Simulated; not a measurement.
# Bands by layer and vacuum level of monolayer T-SnSe2, strain -1 %, part 3 of 3

How far below the vacuum do the levels of monolayer T-SnSe2, strain -1 % lie, and where along the normal do they sit? Spin–orbit coupling is left out of the bands unless a step names it.

DFT, PBEsol, plane-wave PAW, scalar-relativistic; PAW set soft_1.

So far, gap on the k-mesh (eV): step 2 (the crystal that the slab is cut from) 0.647.

**4. Bands by layer (continued)**

Shapes are the site's partial DOS without matrix elements, which overweights lines from ligand s bands. Table of intensity by emission energy less the core level's binding energy, zero at the valence-band maximum; read off at these points; values in % of the unpolarised maximum:

| emission energy less the core level's binding energy (eV) | Se K-beta valence | Se K-beta valence, E along x | Se K-beta valence, E along y | Se K-beta valence, E along z | Se L3-N1 |
| --- | --- | --- | --- | --- | --- |
| -23 | 0.733 | 0.717 | 0.717 | 0.765 | 0.859 |
| -22 | 0.903 | 0.883 | 0.883 | 0.942 | 1.20 |
| -21 | 1.04 | 1.02 | 1.02 | 1.08 | 1.60 |
| -20 | 1.05 | 1.02 | 1.02 | 1.09 | 1.63 |
| -19 | 1.07 | 1.04 | 1.04 | 1.11 | 1.94 |
| -18 | 1.16 | 1.13 | 1.13 | 1.22 | 2.58 |
| -17 | 1.33 | 1.29 | 1.29 | 1.40 | 3.73 |
| -16 | 1.57 | 1.52 | 1.52 | 1.69 | 5.99 |
| -15 | 1.96 | 1.86 | 1.86 | 2.15 | 11.3 |
| -14 | 2.56 | 2.40 | 2.40 | 2.88 | 27.2 |
| -13 | 3.23 | 3.06 | 3.06 | 3.56 | 60.8 |
| -12 | 3.70 | 3.62 | 3.62 | 3.87 | 99.7 |
| -11 | 4.24 | 4.26 | 4.26 | 4.22 | 49.0 |
| -10 | 5.40 | 5.54 | 5.54 | 5.13 | 17.5 |
| -9 | 7.77 | 8.16 | 8.16 | 7.00 | 9.13 |
| -8 | 12.6 | 13.5 | 13.5 | 10.7 | 7.31 |
| -7 | 19.6 | 20.5 | 20.5 | 17.6 | 11.0 |
| -6 | 24.8 | 24.4 | 24.4 | 25.7 | 13.3 |
| -5 | 33.6 | 34.3 | 34.3 | 32.3 | 6.74 |
| -4 | 50.8 | 52.4 | 52.4 | 47.5 | 6.41 |
| -3 | 70.0 | 69.4 | 69.4 | 71.3 | 6.53 |
| -2 | 87.1 | 82.4 | 82.4 | 96.5 | 4.78 |
| -1 | 99.9 | 90.1 | 90.1 | 120 | 3.06 |
| 0 | 71.6 | 68.5 | 68.5 | 77.8 | 1.54 |
| 1 | 34.6 | 33.8 | 33.8 | 36.3 | 0.907 |

Window up to 7.0 eV. Shell moments, by row:

| element | shell | occupied states an atom | centre of occupied part (eV) | rms width of occupied part (eV) | centre up to the window's top (eV) | rms width up to the window's top (eV) |
| --- | --- | --- | --- | --- | --- | --- |
| Se | 4s | 1.834 | -11.24 | 2.711 | -10.09 | 4.876 |
| Se | 4p | 4.418 | -2.274 | 2.235 | -0.7728 | 3.386 |
| Sn | 5s | 1.277 | -7.641 | 2.763 | -4.322 | 5.051 |
| Sn | 5p | 2.092 | -5.319 | 4.19 | 1.035 | 5.732 |
| Sn | 4d | 9.998 | -21.04 | 1.024 | -21.04 | 1.059 |

Recipe: projected DOS times atomic cross section and asymmetry factor (linear light, 10° from the polarisation), occupied states only, Fermi edge at 300 K, a Lorentzian width of 0.05 eV growing by 0.05 eV per eV of binding energy, and a resolution of 0.35 eV. Each atom is damped by exp[−depth/(λ cos θ)], θ = 45° from the normal, λ from the universal curve. Curves are cut 10 eV under the photon energy, above any shell that the free atom's threshold puts out of reach, or at the lower edge of the window: 10.7 eV at 21.2 eV, 23.1 eV at 100 eV, 23.1 eV at 150 eV, 23.1 eV at 1486.7 eV and 23.1 eV at 5950 eV. Matrix elements of the solid and inelastic losses aren't modelled, nor non-dipole terms, which matter above 3 keV.

Share of each shell in the spectrum's area (%), by photon energy:

| shell | 21.2 eV | 100 eV | 150 eV | 1486.7 eV | 5950 eV |
| --- | --- | --- | --- | --- | --- |
| Se 4s | 0.0 | 11.2 | 43.7 | 10.3 | 31.5 |
| Se 4p | 94.7 | 5.1 | 37.7 | 13.9 | 15.8 |
| Sn 5s | 0.0 | 1.7 | 7.1 | 2.0 | 7.4 |
| Sn 5p | 5.3 | 0.4 | 2.3 | 1.8 | 4.0 |
| Sn 4d | 0.0 | 81.6 | 9.1 | 72.0 | 41.2 |

Cross sections used, in Mb an electron:

| shell | 21.2 eV | 100 eV | 150 eV | 1486.7 eV | 5950 eV |
| --- | --- | --- | --- | --- | --- |
| Se 4s | - | 0.065 | 0.040 | 0.0011 | 6.6e-5 |
| Se 4p | 2.0 | 0.027 | 0.021 | 6.9e-4 | 1.9e-5 |
| Sn 5s | 0.0091 | 0.032 | 0.020 | 6.1e-4 | 4.4e-5 |
| Sn 5p | 0.64 | 0.012 | 0.0077 | 3.7e-4 | 1.7e-5 |
| Sn 4d | - | 0.20 | 0.036 | 0.0037 | 5.0e-5 |

Regions along c: top from 10.2 to 14.6 Å, middle from 8.4 to 9.6 Å.

States with weight above 0.08 nearest the zero at K of the zone, within the window kept, -7.3 to 5.3 eV (levels that the program groups as degenerate share a row):

| E (eV) | weight, total | weight, top | weight, middle |
| --- | --- | --- | --- |
| -7.29 | 1.00 | 0.13 | 0.40 |
| -3.86 | 2.00 | 0.50 | 0.53 |
| -3.49 | 1.00 | 0.32 | 0.06 |
| -0.99 | 2.00 | 0.67 | 0.24 |
| 1.79 | 1.00 | 0.35 | 0.20 |
| 5.17 | 2.00 | 0.51 | 0.65 |

States with weight above 0.08 nearest the zero at Γ of the zone, within the window kept, -7.3 to 5.3 eV (levels that the program groups as degenerate share a row):

| E (eV) | weight, total | weight, top | weight, middle |
| --- | --- | --- | --- |
| -5.80 | 1.00 | 0.26 | 0.33 |
| -1.32 | 1.00 | 0.31 | 0.11 |
| -0.47 | 2.00 | 0.61 | 0.26 |
| -0.06 | 2.00 | 0.68 | 0.17 |
| 1.70 | 1.00 | 0.23 | 0.19 |
| 3.09 | 1.00 | 0.21 | 0.18 |
| 4.65 | 2.00 | 0.33 | 0.82 |

States with weight above 0.08 nearest the zero at M of the zone, within the window kept, -7.3 to 5.3 eV (levels that the program groups as degenerate share a row):

| E (eV) | weight, total | weight, top | weight, middle |
| --- | --- | --- | --- |
| -7.19 | 1.00 | 0.17 | 0.35 |
| -4.66 | 1.00 | 0.27 | 0.19 |
| -2.50 | 1.00 | 0.29 | 0.22 |
| -2.31 | 1.00 | 0.24 | 0.22 |
| -0.86 | 1.00 | 0.32 | 0.14 |
| -0.38 | 1.00 | 0.38 | 0.04 |
| 0.73 | 1.00 | 0.28 | 0.23 |
| 4.01 | 1.00 | 0.26 | 0.14 |
| 5.26 | 1.00 | 0.32 | 0.19 |

The largest force component on a free atom is 0.053 eV/Å, a little over the usual target of 0.03 eV/Å.

**5. Results**

| Property | Result |
| --- | --- |
| ionisation potential | 5.92 eV |
| electron affinity (Kohn–Sham) | 5.19 eV |

**Reading.** The valence top of monolayer T-SnSe2, strain -1 % lies 5.92 eV below the vacuum and the lowest empty level 5.19 eV. The gap on the path is indirect, from a point between Γ and M to M. At 21.2 eV the valence spectrum has its highest listed peaks within 10.2 eV at 0.8 eV (Se 4p), 2.5 eV (Se 4p) and 4.1 eV (Se 4p). At 1486.7 eV the valence spectrum has its highest listed peaks within 13 eV at 0.8 eV (Se 4p), 2.6 eV (Se 4p), 4.1 eV (Se 4p), 7.0 eV (mixed, Sn 5s leading) and 11.9 eV (Se 4s), and the deeper Sn 4d line at 21.1 eV is higher still (without the spin–orbit splitting that a measurement shows). The shell named is the one with most of the intensity, cross sections included, not always the one with most states there. In the main run, from 1486.7 eV towards hard X-rays the Se 4s share grows by 21 points, as its cross section falls more slowly with photon energy than those of the shells it gains on. The strain counts from the parent's lattice, not from this functional's own. Semilocal functionals put filled localised shells such as Sn 4d too near the top of the filled states. Spin–orbit coupling is left out, which matters for the heavy atoms here. The affinity uses the Kohn–Sham gap, which is too small, so the true affinity is lower and the true ionisation potential usually higher.

Measured cost of the runs behind these results (SnSe2, 3 atoms, cutoff 420 eV), all on 4 threads of Intel Xeon at 2.50GHz (Skylake/Cascade Lake), shared host:

| run | level | k-mesh | dense mesh | wall time |
| --- | --- | --- | --- | --- |
| SCF and DOS | PBEsol | 12×12×6 | 12×12×8 | 12 s |
| relaxation of atoms | PBEsol+D3(BJ) | 6×6×1 | – | 7.9 s |
| SCF, states at listed k-points and DOS | PBEsol | 12×12×1 | – | 12 s |

[Hosts, paths, dates, database ids (printed as entryN), source tags and the programs' standing remarks are cut or masked in the printed files.]

[Maps of the electrostatic potential energy from the program leave out the sawtooth potential of an applied field or a dipole correction, so their vacuum need not be flat; work functions include it.]
